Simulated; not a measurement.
## SnWO4 (Pnna): the HSE06 gap against the k mesh of the hybrid

Aim: see how gap, energy and time of SnWO4 (Pnna) follow the k mesh of the hybrid.

Calculated with the unnamed code; DFT, HSE06, plane waves, PAW.

**1. The structure**

The structure is orthorhombic, space group Pnna (No. 52). The conventional cell has a = 5.627 Å, b = 11.649 Å, c = 4.997 Å, α = 90.00°, β = 90.00°, γ = 90.00°. Sn has 4 O at 2.18 to 2.39 Å nearest. Nearest to W lie 6 O at 1.80 to 2.14 Å. Nearest to O lie 2 W at 1.80 to 2.14 Å. Nearest to O lie 1 W at 1.89 Å and 2 Sn at 2.18 to 2.39 Å. Farther neighbours and most contacts between anions are not listed.

The cell and positions come from the Crystallography Open Database and are kept as given unless a step says otherwise. Spin-orbit coupling is left out unless a step names it. The default PAW set here is soft_2. Its files were made with PBE.

**2. k mesh of the hybrid: 2×1×2**

File input.yaml:

```yaml
crystal:
  lattice:
    - [5.627, 0.0, 0.0]
    - [0.0, 11.6486, 0.0]
    - [0.0, 0.0, 4.9973]
  atoms:
    - { symbol: Sn, position: [0.25, 0.0, 0.2196] }
    - { symbol: Sn, position: [0.25, 0.5, 0.2804] }
    - { symbol: Sn, position: [0.75, 0.0, 0.7804] }
    - { symbol: Sn, position: [0.75, 0.5, 0.7196] }
    - { symbol: W, position: [0.6677, 0.25, 0.25] }
    - { symbol: W, position: [0.8323, 0.75, 0.25] }
    - { symbol: W, position: [0.3323, 0.75, 0.75] }
    - { symbol: W, position: [0.1677, 0.25, 0.75] }
    - { symbol: O, position: [0.3765, 0.2987, 0.9988] }
    - { symbol: O, position: [0.1235, 0.7013, 0.9988] }
    - { symbol: O, position: [0.3765, 0.2013, 0.5012] }
    - { symbol: O, position: [0.1235, 0.7987, 0.5012] }
    - { symbol: O, position: [0.6235, 0.7013, 0.0012] }
    - { symbol: O, position: [0.8765, 0.2987, 0.0012] }
    - { symbol: O, position: [0.6235, 0.7987, 0.4988] }
    - { symbol: O, position: [0.8765, 0.2013, 0.4988] }
    - { symbol: O, position: [0.1019, 0.3961, 0.6037] }
    - { symbol: O, position: [0.3981, 0.6039, 0.6037] }
    - { symbol: O, position: [0.1019, 0.1039, 0.8963] }
    - { symbol: O, position: [0.3981, 0.8961, 0.8963] }
    - { symbol: O, position: [0.8981, 0.6039, 0.3963] }
    - { symbol: O, position: [0.6019, 0.3961, 0.3963] }
    - { symbol: O, position: [0.8981, 0.8961, 0.1037] }
    - { symbol: O, position: [0.6019, 0.1039, 0.1037] }
kpoints:
  mp_grid: { grid: [2, 1, 2] }
  band_path:
    path:
      - [0.0, 0.0, 0.0]
      - [0.5, 0.0, 0.0]
      - [0.5, 0.5, 0.0]
      - [0.0, 0.5, 0.0]
      - [0.0, 0.0, 0.5]
      - [0.5, 0.0, 0.5]
      - [0.5, 0.5, 0.5]
      - [0.0, 0.5, 0.5]
      - [0.0, 0.0, 0.25]
      - [0.0, 0.4, 0.0]
    npoints: 1
hamiltonian:
  xc: hse06
scf:
  occupations: { method: fixed }
  n_extra_bands: 12
output:
  eigenvalues: true
```

On the command line:

```console
> dft run input.yaml --threads 24 --pin off --max-ram 82944MiB --backend cuda --events-out ev --progress --plain --runs-dir out --devices 1 --max-vram 78GiB
```

Numbers of over 12 decimals in the logs are rounded to 6 here.

The log of the run:

```text
scf.n_extra_bands = 12 over 104 filled bands (N_el = 208.0): the run solves 116 bands
exact exchange: scf.exx.singularity resolves to wigner_seitz, which cuts the screened interaction at the faces of the exchange supercell's Wigner-Seitz cell, so that each pair interacts once, at the shortest of its separations (the periodic images that this leaves out come, for a point-like exchange hole, to about 0.003 eV on a filled level). The cut falls within the interaction's reach, and what an exchange supercel [...]
GPUs: using 1 of 1 available (devices: 1).
Engine: dft, aarch64-unknown-linux-gnu
Pseudopotentials: kind: paw
Pseudopotential: Sn, paw, valence charge 14, recommended cutoff 420 eV (normal), Sn.paw
Pseudopotential: W, paw, valence charge 14, recommended cutoff 420 eV (normal), W.paw
Pseudopotential: O, paw, valence charge 6, recommended cutoff 420 eV (normal), O.paw
Functional definition: HSE06
  parameter a = 0.25
  parameter omega = 0.11/bohr
  exchange = pbe_x - a*pbe_x_sr(omega) + a*exact_x_sr(omega)
  correlation = pbe_c
davidson cushion auto → on  (no smearing: the cushion is to keep the highest requested band from converging to the state above it; pin scf.eigensolver.cushion to override)
[...]
Crystal: 24 atoms, lattice volume = 327.556 Å³
Basis set: ecut = 420 eV, 6429 PW (Γ)
Bands: 116, of which v1, the nominal top of the filled ones, is band 104 counted from 1 (103 counted from 0)
Symmetry: 8 space group operations
Space group: Pnna (ITA 52), of the structure as read, at distance tolerance 6.9e-5 Å
k-points: 4
Non-local potential: Sn, projectors of the file, l = 0: 2, l = 1: 2, l = 2: 2, l = 3: 2
Non-local potential: W, projectors of the file, l = 0: 3, l = 1: 2, l = 2: 2, l = 3: 1
Non-local potential: O, projectors of the file, l = 0: 2, l = 1: 2, l = 2: 1
PAW form: soft (Blöchl's): semilocal exchange-correlation on the pseudo side does not see the compensation charge
PAW frozen core: Sn, regenerated for the run's functional, and the local potential with it (the file was generated under x = pbe(κ = 0.804, μ = 0.219515), c = pbe(β = 0.066725))
PAW frozen core: W, regenerated for the run's functional, and the local potential with it (the file was generated under x = pbe(κ = 0.804, μ = 0.219515), c = pbe(β = 0.066725))
PAW frozen core: O, regenerated for the run's functional, and the local potential with it (the file was generated under x = pbe(κ = 0.804, μ = 0.219515), c = pbe(β = 0.066725))
PAW one-centre angular grid: Sn, 590 points (default); XC on 64 Gauss nodes
PAW one-centre angular grid: W, 590 points (default); XC on 64 Gauss nodes
PAW one-centre angular grid: O, 110 points (default); XC on 96 Gauss nodes
Initial density: superposition of atomic densities (neutral atoms: chi_scale 0, normalization atom), corrected by the library's trained network
Initial wavefunctions: pseudopotential atomic-orbital guess
[...]
Functional: x = pbe(κ = 0.804, μ = 0.219515), c = pbe(β = 0.066725), warm-up for x = pbe(κ = 0.804, μ = 0.219515) + 0.25 (exact − pbe) at short range (hse, ω = 0.207870 Å⁻¹), c = pbe(β = 0.066725); HSE06 as pw.x's `hse` composes it (authors' and Libxc's form: `xc: wpbeh`)
[...]
hybrid outer 1: dexx = +1.161e-1 eV, tail = 8.03e-4 eV
[...]
SCF 3 converged in 6 iterations: F = -74735.047142 eV  dr2 = 7.81e-9
hybrid outer 2: dexx = +2.097e-5 eV, tail = 6.50e-7 eV, Δε = 4.15e-3 eV (about 1.61e-4 eV left of the loop's levels)
[...]
E_smearing   = -0.000000  (= −TS)
  E_closure    = -0.000000  (closes the sum)
  Σ components = -74735.047136   (vs F -74735.047136, Δ=-1.46e-11)
--- Band table (eV) ---
  k-point 0: bands = ["-70.8699", "-70.8698", "-70.8681", "-70.8681", "-33.8512", "-33.8509", "-33.8070", "-33.8070", "-33.7876", "-33.7873", "-33.7143", "-33.7141", "-33.6695", "-33.6694", "-33.6527", "-33.6523", "-13.8034", "-13.7470", "-13.7408", "-13.7219", "-13.6979", "-13.6640", "-13.5099", "-13.5080", "-13.4915", "-13.4830", "-13.4750", "-13.4746", "-13.4292", "-13.4264", "-13.4094", "-13.4082", "-13.3822", "- [...]
  k-point 1: bands = ["-70.8690", "-70.8690", "-70.8689", "-70.8689", "-33.8193", "-33.8193", "-33.8189", "-33.8189", "-33.7607", "-33.7607", "-33.7606", "-33.7606", "-33.6615", "-33.6615", "-33.6613", "-33.6613", "-13.7637", "-13.7637", "-13.7505", "-13.7505", "-13.6811", "-13.6811", "-13.5087", "-13.5087", "-13.4864", "-13.4864", "-13.4731", "-13.4731", "-13.4244", "-13.4244", "-13.4076", "-13.4076", "-13.3878", "- [...]
  k-point 2: bands = ["-70.8690", "-70.8690", "-70.8690", "-70.8690", "-33.8187", "-33.8187", "-33.8186", "-33.8186", "-33.7610", "-33.7610", "-33.7608", "-33.7608", "-33.6619", "-33.6619", "-33.6616", "-33.6616", "-13.8092", "-13.8092", "-13.7403", "-13.7403", "-13.5705", "-13.5705", "-13.5460", "-13.5460", "-13.4835", "-13.4835", "-13.4782", "-13.4782", "-13.4253", "-13.4253", "-13.4215", "-13.4215", "-13.3989", "- [...]
  k-point 3: bands = ["-70.8689", "-70.8689", "-70.8689", "-70.8689", "-33.8419", "-33.8419", "-33.8415", "-33.8415", "-33.7415", "-33.7415", "-33.7414", "-33.7414", "-33.6577", "-33.6577", "-33.6575", "-33.6575", "-13.8282", "-13.8282", "-13.7542", "-13.7542", "-13.5639", "-13.5639", "-13.5432", "-13.5432", "-13.4868", "-13.4868", "-13.4805", "-13.4805", "-13.4216", "-13.4216", "-13.4186", "-13.4186", "-13.3935", "- [...]
```

Run time: 12 s. Hardware: 1 × NVIDIA GB200 (shared by 2 runs) with 24 threads of Arm Neoverse V2, shared host; peak memory 1.7 GiB.

Numbers from this step:

- gap: 2.087 eV
- valence top at: k = (0.000, 0.000, 0.250)
- conduction bottom at: Γ
- least direct gap: 2.138 eV
- exact-exchange fraction: 0.25

The gap is indirect, with the least direct gap 0.05 eV higher.

**3. k mesh of the hybrid: 2×2×2**

input.yaml: that of step 2 with these lines changed.

```diff
@@ -31,3 +31,3 @@
 kpoints:
-  mp_grid: { grid: [2, 1, 2] }
+  mp_grid: { grid: [2, 2, 2] }
   band_path:
```

The log of the run:

```text
[...]
GPUs: using 1 of 1 available (devices: 1).
[...]
Crystal: 24 atoms, lattice volume = 327.556 Å³
Basis set: ecut = 420 eV, 6429 PW (Γ)
Bands: 116, of which v1, the nominal top of the filled ones, is band 104 counted from 1 (103 counted from 0)
[... 1 set-up line as in the run before ...]
[...]
k-points: 8
[...]
hybrid outer 1: dexx = +1.163e-1 eV, tail = 8.08e-4 eV
[...]
SCF 3 converged in 6 iterations: F = -74735.074036 eV  dr2 = 7.44e-9
[...]
E_closure    = 0.000000  (closes the sum)
  Σ components = -74735.074030   (vs F -74735.074030, Δ=0.00e0)
--- Band table (eV; the first three rows and the last of 8) ---
[...]
```

Elapsed: 13 s, on 1 × NVIDIA GB200 (shared by 2 runs) with 24 threads; peak memory 2 GiB.

This step gave:

```
gap                  : 2.084 eV
valence top at       : k = (0.000, 0.000, 0.250)
conduction bottom at : Γ
least direct gap     : 2.138 eV
```

The gap is 2.084 eV, −0.003 eV from the run before at this level.

**4. The series**

Differences are against the last row; a negative gap means that bands overlap, and a run with a band path holds that path's time. Times are wall times on 1 × NVIDIA GB200 (shared by 2 runs) with 24 threads of Arm Neoverse V2, shared host, good to a factor of about two.

```
k mesh of the hybrid  gap (eV)  direct gap (eV)  gap error (eV)  energy error (meV/atom)  irreducible k  time
               2×1×2     2.087            2.138          +0.003                     +1.1              4  12 s
               2×2×2     2.084            2.138          +0.000                     +0.0              8  13 s
```

**5. What came out**

```yaml
2x1x2: 2.087 eV
2x2x2: 2.084 eV
```

What this shows: The gap holds to 0.02 eV from 2×1×2 on, the cheapest setting tried. At 2×1×2 the gap is off by +0.003 eV and the energy by +1 meV/atom. The gap is read over the mesh and added points near the edges, so meshes differ mainly through the density and, for a hybrid, the exchange operator.

[Paths, hosts, dates, memory and timing lines, banners, echoed tables and standing remarks are left out of the program output.]

[Logs are printed without paths, hosts, clocks, repeated set-up lines and the standing remarks that a program may print on its own settings, such as how far it seeks lower states.]

[Runs of the session that timed out or met a known fault of the program may be left out.]

[Cells called generated may have been cut or substituted from an entry of the Crystallography Open Database or the Materials Project.]

[Hosts, paths, dates, database ids (printed as entryN), source tags and the programs' standing remarks are cut or masked in the printed files.]
